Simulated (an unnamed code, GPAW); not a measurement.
## Accuracy in the optics of Mn2ZnAsP (model structure)

Aim: to see which settings the spectrum of Mn2ZnAsP (model structure) depends on. The cell was made here by substitution or stacking, whether or not such a phase is known. It was built so: 1 of the 2 As atoms of the cell replaced by P in the P-3m1 structure of Mn2ZnAs2. The cell is first relaxed with the unnamed code.

Main program and level: GPAW 26.7.0; DFT, LDA, plane-wave PAW (GPAW data sets), scalar-relativistic, RPA, optical limit.

Most raw output is cut from this account.

## Step 1: The structure

The structure is trigonal, space group P3m1 (No. 156). The conventional cell has a = 4.030 Å, b = 4.030 Å, c = 6.461 Å, α = 90.00°, β = 90.00°, γ = 120.00°. Nearest to As lie 4 Mn at 2.49 to 2.57 Å and 3 Zn at 2.77 Å. Zn has 3 P at 2.77 Å and 3 As at 2.77 Å nearest. Nearest to Mn lie 3 As at 2.49 Å and 1 P at 2.57 Å. Nearest to Mn lie 3 P at 2.49 Å and 1 As at 2.57 Å. Nearest to P lie 4 Mn at 2.49 to 2.57 Å and 3 Zn at 2.77 Å. 1 of the 2 As atoms of the cell replaced by P in the P-3m1 structure of Mn2ZnAs2. Farther neighbours are not listed.

## Step 2: Relaxation

Spectra hang on bond lengths, so the cell is first brought to its minimum.

This step: DFT, LDA, plane-wave PAW, default files, scalar-relativistic, relaxation (unnamed code).

input.yaml

```yaml
crystal:
  lattice:
    - [4.02961254, 0.0, 0.0]
    - [-2.01480627, 3.48974683, 0.0]
    - [0.0, 0.0, 6.46074984]
  atoms:
    - { symbol: As, position: [0.33333333, 0.66666667, 0.76793] }
    - { symbol: Zn, position: [0.0, 0.0, 0.0] }
    - { symbol: Mn, position: [0.66666667, 0.33333333, 0.63056], spin: 4.0 }
    - { symbol: Mn, position: [0.33333333, 0.66666667, 0.36944], spin: 4.0 }
    - { symbol: P, position: [0.66666667, 0.33333333, 0.23207] }
magnetization:
  spin_polarized: true
kpoints:
  mp_grid: { grid: [7, 7, 4] }
scf:
  occupations: { method: fermi_dirac, width: 0.05 }
hamiltonian:
  xc: lda
output:
  forces: true
  stress: true
relax:
  f_tol: 0.02
  max_steps: 50
  cell: {}
```

Started as:

```
> dft run input.yaml --threads 1 --pin off --max-ram 4096MiB --backend cpu --events-out ev --progress --plain --runs-dir out
```

Run time: 6.6 min. Hardware: 1 thread of Arm Neoverse V2, shared host; peak memory 0.53 GiB.

Relaxation path:

```tsv
step	energy less that of the first step (eV)	largest force component (eV/Å)	pressure (GPa)	volume (Å³)
1	0.0000	1.3781	-12.06	90.85
2	-0.8472	1.3825	-7.42	79.83
3	-0.9192	4.5705	1.85	71.75
4	-1.3835	0.7346	-0.77	71.37
5	-1.4309	0.4614	-0.07	70.80
6	-1.4800	0.5920	1.04	70.33
7	-1.5031	0.1057	-0.83	70.97
8	-1.5049	0.0397	0.57	70.22
9	-1.5055	0.0155	0.04	70.46
10	-1.5056	0.0112	0.03	70.44
11*	-1.5021	0.0110	0.01	70.44
```

Relaxation steps marked * repeat the geometry before them on a plane-wave basis chosen anew for their cell, so energy and pressure can jump there.

The run keeps the 6 symmetry operations that it works with, so distortions that break them were not tested.

```tsv
conventional cell, symmetrised	before	after	change
a (Å)	4.030	3.719	-7.7 %
b (Å)	4.030	3.719	-7.7 %
c (Å)	6.461	5.882	-9.0 %
volume (Å³/atom)	18.17	14.09	-22.5 %
```

The atoms that moved most (Å, as changes of fractional coordinates times the final cell):

```tsv
atom	dx	dy	dz	length
Zn2	0.000	0.000	0.229	0.229
Mn4	0.000	0.000	-0.183	0.183
P5	0.000	0.000	0.160	0.160
As1	0.000	0.000	-0.150	0.150
Mn3	0.000	0.000	-0.056	0.056
```

The relaxed structure:

```cif
data_structure
_symmetry_space_group_name_H-M 'P 1'
_symmetry_Int_Tables_number 1
_cell_length_a 3.7188
_cell_length_b 3.7188
_cell_length_c 5.8819
_cell_angle_alpha 90.000
_cell_angle_beta 90.000
_cell_angle_gamma 120.000
_cell_volume 70.44
loop_
_atom_site_label
_atom_site_type_symbol
_atom_site_fract_x
_atom_site_fract_y
_atom_site_fract_z
_atom_site_occupancy
As1 As 0.33333 0.66667 0.74250 1
Zn2 Zn 0.00000 0.00000 0.03890 1
Mn3 Mn 0.66667 0.33333 0.62102 1
Mn4 Mn 0.33333 0.66667 0.33839 1
P5 P 0.66667 0.33333 0.25919 1
```

The relaxation ends with a largest force component of 0.011 eV/Å and a pressure of 0.01 GPa.

## Step 3: Ground state

First the ground state: is it a metal or has it a gap?

This step: DFT, LDA, plane-wave PAW (GPAW data sets), scalar-relativistic, ground state (GPAW 26.7.0).

gs.py

```python
from ase import Atoms
from ase.dft.bandgap import bandgap
from gpaw import GPAW, PW, FermiDirac

atoms = Atoms(['As', 'Zn', 'Mn', 'Mn', 'P'],
              cell=[[3.71877734, 0.00000000, 0.00000000],
                    [-1.85938867, 3.22055564, 0.00000000],
                    [0.00000000, 0.00000000, 5.88188844]],
              scaled_positions=[[0.33333333, 0.66666667, 0.74250218],
                                [0.00000000, 0.00000000, 0.03889790],
                                [0.66666667, 0.33333333, 0.62101802],
                                [0.33333333, 0.66666667, 0.33839116],
                                [0.66666667, 0.33333333, 0.25919074]],
              pbc=[True, True, True])
atoms.set_initial_magnetic_moments([0.0, 0.0, 4.0, 4.0, 0.0])
atoms.calc = GPAW(mode=PW(400), xc='LDA', kpts={'size': (7, 7, 4), 'gamma': True},
                  occupations=FermiDirac(0.05), maxiter=150, txt='gs.txt')
print('energy (eV)', atoms.get_potential_energy())
print('Fermi level (eV)', atoms.calc.get_fermi_level())
print('valence electrons', atoms.calc.get_number_of_electrons())
print('gap (eV)', bandgap(atoms.calc, output=None)[0])
print('direct gap (eV)', bandgap(atoms.calc, direct=True, output=None)[0])
print('moments', atoms.get_magnetic_moments().round(3).tolist())
atoms.calc.write('gs.gpw')
```

Started as:

```
> OMP_NUM_THREADS=1 python gs.py
```

Numbers from this step:

| Quantity | Value |
| --- | --- |
| energy | -35.15 eV |
| Fermi energy | 8.406 eV |
| electrons | 52 |
| site moments | -0.041, -0.011, 1.057, 0.824, -0.035 μB |

There are states at the Fermi level within the smearing, so the occupations stay smeared and the carriers get a Drude term.

## Step 4: Bands for the response

At the fixed density, many empty bands are solved on the mesh of the response, since the spectrum sums over them.

This step: DFT, LDA, plane-wave PAW (GPAW data sets), scalar-relativistic, bands at fixed density (GPAW 26.7.0).

nscf.py

```python
from ase.dft.bandgap import bandgap
from gpaw import GPAW, FermiDirac

calc = GPAW('gs.gpw').fixed_density(kpts={'size': (12, 12, 6), 'gamma': True}, nbands=56, convergence={'bands': 50},
                                    occupations=FermiDirac(0.05), txt='nscf.txt')
print('gap (eV)', bandgap(calc, output=None)[0])
print('direct gap (eV)', bandgap(calc, direct=True, output=None)[0])
calc.write('full.gpw', mode='all')
```

Started as:

```
> OMP_NUM_THREADS=1 python nscf.py
```

## Step 5: Dielectric function, RPA

Transitions between filled and empty bands, summed over the zone, give the optical response, so mesh, band count and broadening shape it.

The induced potential is part of this response.

This step: DFT, LDA, plane-wave PAW (GPAW data sets), scalar-relativistic, RPA, optical limit (GPAW 26.7.0).

df.py

```python
from gpaw.response.df import DielectricFunction

df = DielectricFunction('full.gpw', frequencies={'type': 'nonlinear', 'domega0': 0.03, 'omega2': 8},
                        ecut=50,
                        eta=0.15,
                        nbands=50,
                        rate=0.1,
                        txt='df.txt')
for direction in ['x', 'z']:
    df.get_dielectric_function(xc='RPA', direction=direction, filename=f'df_{direction}.csv')
```

Started as:

```
> OMP_NUM_THREADS=1 python df.py
```

The Im ε has structure finer than the step of the table below, so its rows give means over 0.5 eV, whole bins alone (the curve runs from 0.305 to 15.0 eV). Peaks (eV: height): E ∥ z 1.52: 31.5.

Sum at mesh points, not converged in k. The Im ε by photon energy; means over each step:

```tsv
photon energy (eV)	E ∥ x	E ∥ z
1.0	34.1	24.9
1.5	30.5	29.1
2.0	23.0	17.8
2.5	17.1	12.3
3.0	13.3	12.9
3.5	10.6	11.1
4.0	8.88	9.59
4.5	8.03	8.28
5.0	7.83	8.08
5.5	7.93	9.08
6.0	7.42	8.95
6.5	5.27	8.06
7.0	4.12	6.60
7.5	3.89	5.06
8.0	4.92	4.96
8.5	4.51	4.98
9.0	4.18	4.46
9.5	3.49	3.19
10.0	3.07	2.38
10.5	2.47	2.00
11.0	2.16	1.69
11.5	1.88	1.45
12.0	1.71	1.31
12.5	1.54	1.33
13.0	1.43	1.32
13.5	1.31	1.23
14.0	1.15	1.07
14.5	1.04	0.990
```

## Step 6: Local-field cutoff, 20 eV

Local fields come from the short-wavelength part of the response; the cutoff sets how many plane waves describe it.

df.py

```python
from gpaw.response.df import DielectricFunction

df = DielectricFunction('full.gpw', frequencies={'type': 'nonlinear', 'domega0': 0.03, 'omega2': 8},
                        ecut=20,
                        eta=0.15,
                        nbands=50,
                        rate=0.1,
                        txt='df.txt')
for direction in ['z']:
    df.get_dielectric_function(xc='RPA', direction=direction, filename=f'df_{direction}.csv')
```

Started as:

```
> OMP_NUM_THREADS=1 python df.py
```

The local-field cutoff is low, so local fields may not be converged.

The Im ε has structure finer than the step of the table below, so its rows give means over 0.5 eV, whole bins alone (the curve runs from 0.305 to 15.0 eV). Peaks (eV: height): base run 1.52: 31.5; local-field cutoff, 20 eV 1.52: 31.8.

The runs together. Table of Im ε by photon energy; means over each step:

```tsv
photon energy (eV)	base run	local-field cutoff, 20 eV
1.0	24.9	25.0
1.5	29.1	29.3
2.0	17.8	17.9
2.5	12.3	12.4
3.0	12.9	13.0
3.5	11.1	11.2
4.0	9.59	9.59
4.5	8.28	8.28
5.0	8.08	8.13
5.5	9.08	9.15
6.0	8.95	9.00
6.5	8.06	8.07
7.0	6.60	6.58
7.5	5.06	5.08
8.0	4.96	4.98
8.5	4.98	4.96
9.0	4.46	4.39
9.5	3.19	3.14
10.0	2.38	2.35
10.5	2.00	2.01
11.0	1.69	1.72
11.5	1.45	1.47
12.0	1.31	1.33
12.5	1.33	1.35
13.0	1.32	1.34
13.5	1.23	1.23
14.0	1.07	1.07
14.5	0.990	0.989
```

## Step 7: One more variant

In this try the input is made faulty on purpose, to show what that does.

df.py

```python
from gpaw.response.df import DielectricFunction

df = DielectricFunction('full.gpw', frequencies={'type': 'nonlinear', 'domega0': 0.03, 'omega2': 8},
                        ecut=50,
                        eta=0.15,
                        nbands=50,
                        rate=0.1,
                        intraband=False,
                        txt='df.txt')
for direction in ['x']:
    df.get_dielectric_function(xc='RPA', direction=direction, filename=f'df_{direction}.csv')
```

Started as:

```
> OMP_NUM_THREADS=1 python df.py
```

The run finished. A setting was moved off its sound value on purpose, so it serves as a test and not as the result.

The fault put into the input: the carriers' term left out of a metal.

The base run's input doesn't have this fault.

The runs together. Table of Im ε by photon energy; read off at these points:

```tsv
photon energy (eV)	sound run	this run
0.5	57.6	39.6
1.0	33.6	31.2
1.5	31.0	30.3
2.0	23.0	22.7
2.5	17.0	16.8
3.0	13.4	13.3
3.5	10.7	10.6
4.0	8.78	8.74
4.5	8.04	8.01
5.0	7.81	7.79
5.5	7.95	7.93
6.0	7.62	7.61
6.5	5.21	5.20
7.0	4.10	4.09
7.5	3.78	3.77
8.0	5.03	5.02
8.5	4.41	4.41
9.0	4.20	4.20
9.5	3.45	3.45
10.0	3.11	3.11
10.5	2.45	2.45
11.0	2.16	2.16
11.5	1.85	1.85
12.0	1.69	1.69
12.5	1.55	1.55
13.0	1.43	1.43
13.5	1.32	1.31
14.0	1.15	1.15
14.5	1.04	1.04
```

## Step 8: Broadening, 0.02 eV

The broadening is typed; it stands in for lifetimes and for the finite mesh, and it sets peak heights.

df.py: that of step 7 with these lines changed.

```diff
@@ -4,6 +4,5 @@
                         ecut=50,
-                        eta=0.15,
+                        eta=0.02,
                         nbands=50,
                         rate=0.1,
-                        intraband=False,
                         txt='df.txt')
```

Started as:

```
> OMP_NUM_THREADS=1 python df.py
```

The Im ε has structure finer than the step of the table below, so its rows give means over 0.5 eV, whole bins alone (the curve runs from 0.305 to 15.0 eV). Peaks (eV: height): broadening, 0.02 eV 0.81: 42.2, 1.21: 40.6, 1.63: 37.0.

The runs together. Im ε against photon energy; means over each step:

```tsv
photon energy (eV)	base run	broadening, 0.02 eV
1.0	34.1	37.1
1.5	30.5	33.8
2.0	23.0	23.9
2.5	17.1	17.2
3.0	13.3	13.3
3.5	10.6	10.5
4.0	8.88	8.69
4.5	8.03	7.94
5.0	7.83	7.84
5.5	7.93	8.26
6.0	7.42	7.92
6.5	5.27	4.97
7.0	4.12	3.91
7.5	3.89	3.51
8.0	4.92	5.32
8.5	4.51	4.50
9.0	4.18	4.36
9.5	3.49	3.39
10.0	3.07	3.17
10.5	2.47	2.38
11.0	2.16	2.13
11.5	1.88	1.82
12.0	1.71	1.68
12.5	1.54	1.51
13.0	1.43	1.41
13.5	1.31	1.30
14.0	1.15	1.12
14.5	1.04	1.00
```

## Step 9: Results

In words: The carriers' damping of 0.1 eV is typed, not computed; it shapes the response at the lowest energies. The magnetic state comes from one start and need not be the lowest. In this version of GPAW the matrix elements of the optical limit are incomplete, which can lower ε − 1 by up to a tenth where first-row anions or d states rule, and shift it by more in d metals. GPAW's carrier term has the form −ωp²/(ω + i·rate)², which damps like twice the rate and fails at low energy, so the curves leave the lowest energies out. In the base run the sum runs over mesh points 0.18 Å⁻¹ apart with no interpolation, so peaks are partly noise of the mesh, and the Drude plasma energy, a sum over the Fermi surface, isn't converged.

[Machine, clock and banner lines and Python warnings are left out of the logs.]

[Logs are printed without paths, hosts, clocks, repeated set-up lines and the standing remarks that a program may print on its own settings, such as how far it seeks lower states.]

[Hosts, paths, dates, database ids (printed as entryN), source tags and the programs' standing remarks are cut or masked in the printed files.]
